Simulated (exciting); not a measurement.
# Sr L₃-edge absorption of Sr2SnO4, all-electron BSE, part 3 of 3

Aim: the Sr L₃ absorption edge of Sr2SnO4 with the electron–hole interaction treated explicitly, and what each term of the kernel does.

exciting sodium; X-ray absorption, core-level Bethe-Salpeter equation, exchange and statically screened direct term, Tamm-Dancoff, all-electron LAPW+lo LDA.

So far. Step 6 (Exchange alone): Maxima (height): 5.0 eV (0.47), 15.0 eV (0.13) and 19.2 eV (0.16). The spectrum is that of the independent-particle run within 1 %. Step 7 (Direct term alone): Maxima (height): -0.8 eV (1.00). The spectrum is that of the singlet run within 1 %.

The database entry behind the starting cell differs from later determinations by our own check (about 0.5 % short), so it need not match the best structure at ambient conditions.

## Step 9: Local-field cutoff

Changed against the first singlet run: cutoff of the screened term (bohr⁻¹) from 3 to 1.5 and cutoff of the exchange term (bohr⁻¹) from 2 to 1.5.

The input, input.xml:

```
<input>
  <title>Sr2SnO4</title>
  <structure speciespath="." autormt="false" epslat="1.0e-5">
    <crystal>
      <basevect>-3.8144121819 3.8144121819 11.8391341686</basevect>
      <basevect>3.8144121819 -3.8144121819 11.8391341686</basevect>
      <basevect>3.8144121819 3.8144121819 -11.8391341686</basevect>
    </crystal>
    <species speciesfile="Sn.xml" rmt="2.037">
      <atom coord="0.0000000000 0.0000000000 0.0000000000"/>
    </species>
    <species speciesfile="Sr.xml" rmt="2.241">
      <atom coord="0.6470000000 0.6470000000 0.0000000000"/>
      <atom coord="0.3530000000 0.3530000000 0.0000000000"/>
    </species>
    <species speciesfile="O.xml" rmt="1.477">
      <atom coord="0.5000000000 0.0000000000 0.5000000000"/>
      <atom coord="0.0000000000 0.5000000000 0.5000000000"/>
      <atom coord="0.8470000000 0.8470000000 0.0000000000"/>
      <atom coord="0.1530000000 0.1530000000 0.0000000000"/>
    </species>
  </structure>
  <groundstate do="skip" xctype="LDA_PW" ngridk="3 3 5" rgkmax="6.5" gmaxvr="14" nempty="8" swidth="0.001" maxscl="100" epsengy="1e-5"/>
  <xs xstype="BSE" ngridk="3 3 3" ngridq="3 3 3" vkloff="0.097 0.273 0.493" rgkmax="6.5" nempty="49" gqmax="1.5" lmaxapwwf="5" lmaxemat="3" broad="0.02536" tevout="true">
    <energywindow intv="68.958 70.575" points="439"/>
    <screening screentype="full" nempty="75"/>
    <BSE xas="true" xasspecies="2" xasatom="1" xasedge="L3" bsetype="singlet" nstlxas="1 45"/>
    <qpointset>
      <qpoint>0 0 0</qpoint>
    </qpointset>
    <plan>
      <doonly task="xsgeneigvec"/>
      <doonly task="screen"/>
      <doonly task="scrcoulint"/>
      <doonly task="exccoulint"/>
    </plan>
  </xs>
</input>
```

Started as:

```bash
OMP_NUM_THREADS=1 mpirun -n 2 exciting
```

Numbers of over 12 decimals in the logs are rounded to 6 here.

What it wrote:

```text
| EXCITING SODIUM started for task xsgeneigvec ( 301)                          =
One-shot GS runs for BSE calculations
One-shot GS runs for k+qmt/2 grids
Info(xsgeneigvec): Generating eigenvectors for Q-point      1
Info(xsgeneigvec): Generation of eigenvectors finished
| EXCITING SODIUM started for task screen ( 430)                               =
Info(screenlauncher): Calculating screening for unshifted q-grid.
Info(screenlauncher): Number of q points:       6
Info(screenlauncher): lowest (partially)  unoccupied state:     33
Info(screenlauncher): highest (partially) occupied state  :     32
Info(screenlauncher): number of occupied states considered:   32
Info(screenlauncher): number of unoccupied states considered:   76
Info(screenlauncher): Starting loop over q-points
```

Wall time 6.2 min (2 MPI ranks of Arm Neoverse V1, shared host).

The run was cut off at its time limit.

## Step 10: Coarser mesh

Changed against the first singlet run: k mesh from 3×3×3 to 2×2×2.

input.xml, as its differences from that of step 9:

```diff
@@ -23,3 +23,3 @@
   <groundstate do="skip" xctype="LDA_PW" ngridk="3 3 5" rgkmax="6.5" gmaxvr="14" nempty="8" swidth="0.001" maxscl="100" epsengy="1e-5"/>
-  <xs xstype="BSE" ngridk="3 3 3" ngridq="3 3 3" vkloff="0.097 0.273 0.493" rgkmax="6.5" nempty="49" gqmax="1.5" lmaxapwwf="5" lmaxemat="3" broad="0.02536" tevout="true">
+  <xs xstype="BSE" ngridk="2 2 2" ngridq="2 2 2" vkloff="0.097 0.273 0.493" rgkmax="6.5" nempty="49" gqmax="3" lmaxapwwf="5" lmaxemat="3" broad="0.02536" tevout="true">
     <energywindow intv="68.958 70.575" points="439"/>
@@ -32,5 +32,7 @@
       <doonly task="xsgeneigvec"/>
+      <doonly task="writepmatxs"/>
+      <doonly task="scrgeneigvec"/>
+      <doonly task="scrwritepmat"/>
       <doonly task="screen"/>
       <doonly task="scrcoulint"/>
-      <doonly task="exccoulint"/>
     </plan>
```

Started as:

```bash
OMP_NUM_THREADS=1 mpirun -n 2 exciting
```

What it wrote:

```text
| EXCITING SODIUM started for task xsgeneigvec ( 301)                          =
```

The job ended after 6 s (2 MPI ranks).

The run was cut off at its time limit.

## Step 11: The levels of theory side by side

| level | curve passes 0.15 (eV) | highest maximum (eV) | its height |
| --- | --- | --- | --- |
| IP | 2.2 | 5.0 | 0.47 |
| RPA | 2.2 | 5.0 | 0.47 |
| direct only | -2.6 | -0.8 | 1.00 |
| singlet | -2.6 | -0.8 | 1.00 |

| E (eV) | IP | RPA | direct only | singlet |
| --- | --- | --- | --- | --- |
| -6.0 | 0.01 | 0.01 | 0.02 | 0.02 |
| -5.0 | 0.01 | 0.01 | 0.03 | 0.03 |
| -4.0 | 0.01 | 0.01 | 0.06 | 0.05 |
| -3.0 | 0.01 | 0.01 | 0.11 | 0.11 |
| -2.0 | 0.01 | 0.01 | 0.29 | 0.29 |
| -1.0 | 0.02 | 0.02 | 0.93 | 0.93 |
| 0.0 | 0.03 | 0.03 | 0.66 | 0.66 |
| 1.0 | 0.06 | 0.06 | 0.31 | 0.31 |
| 2.0 | 0.14 | 0.14 | 0.25 | 0.25 |
| 3.0 | 0.20 | 0.20 | 0.16 | 0.16 |
| 4.0 | 0.38 | 0.37 | 0.13 | 0.13 |
| 5.0 | 0.47 | 0.47 | 0.10 | 0.10 |
| 6.0 | 0.44 | 0.44 | 0.08 | 0.08 |
| 7.0 | 0.27 | 0.27 | 0.07 | 0.07 |
| 8.0 | 0.18 | 0.18 | 0.07 | 0.07 |
| 9.0 | 0.15 | 0.15 | 0.08 | 0.08 |
| 10.0 | 0.14 | 0.14 | 0.08 | 0.08 |
| 11.0 | 0.13 | 0.13 | 0.08 | 0.08 |
| 12.0 | 0.13 | 0.13 | 0.08 | 0.08 |
| 13.0 | 0.12 | 0.12 | 0.09 | 0.09 |
| 14.0 | 0.13 | 0.13 | 0.09 | 0.09 |
| 15.0 | 0.13 | 0.13 | 0.09 | 0.09 |
| 16.0 | 0.13 | 0.13 | 0.09 | 0.09 |
| 17.0 | 0.12 | 0.12 | 0.10 | 0.10 |
| 18.0 | 0.13 | 0.13 | 0.11 | 0.11 |
| 19.0 | 0.16 | 0.16 | 0.09 | 0.09 |
| 20.0 | 0.16 | 0.16 | 0.08 | 0.08 |
| 21.0 | 0.15 | 0.15 | 0.08 | 0.08 |

## Step 12: Summary of results

- absorber and edge: Sr L₃, atom 2
- surroundings: 1 O at 2.51 Å, 4 O at 2.73 Å and 4 O at 2.86 Å (9-fold, site symmetry 4mm)
- first bright state: -1.10 eV from the Kohn–Sham onset, on this mesh
- highest maximum: -0.8 eV
- cost of the BSE run: 46 min on 2 MPI ranks of Arm Neoverse V1, shared host; the last task ran on as many threads

**Reading.** Is a core exciton bound? Yes on this mesh: the first bright state (over 5 % of the brightest) lies at -1.10 eV from the Kohn–Sham onset and at -1.75 eV from the lowest bare transition of its own mesh. Changing the half width (eV) from 0.69 to 2.07 alters the spectrum by 45 % r.m.s. Exchange alone changes the independent-particle spectrum by 0.1 % r.m.s. Leaving exchange out of the full kernel changes the spectrum by 0.2 % r.m.s. A mesh of 27 points doesn't converge binding energies, and fine structure above the first lines is partly noise of the mesh. The kernel cutoff is low for a compact core orbital, so the effect of exchange is a lower bound. The zero comes from the unshifted 3×3×5 ground-state mesh; it is exact only where the band minimum lies on that mesh. The conduction states carry no spin here, so the exchange coupling to the spinor core hole is only partly held. This core level is treated alone, with no coupling to its spin–orbit partner. The Kohn–Sham onset, 1888 eV, is no photon energy (tabulated edge of the element: 1940 eV): the scale needs a rigid shift. No quasiparticle correction widens the gap or stretches the bands. Vibrations and energy-dependent lifetimes are left out. The structure is a published determination, not relaxed.

[Banner, clock and machine lines of the logs are left out without a mark of their own.]

[Logs are printed without paths, hosts, clocks, repeated set-up lines and the standing remarks that a program may print on its own settings, such as how far it seeks lower states.]

[Hosts, paths, dates, database ids (printed as entryN), source tags and the programs' standing remarks are cut or masked in the printed files.]
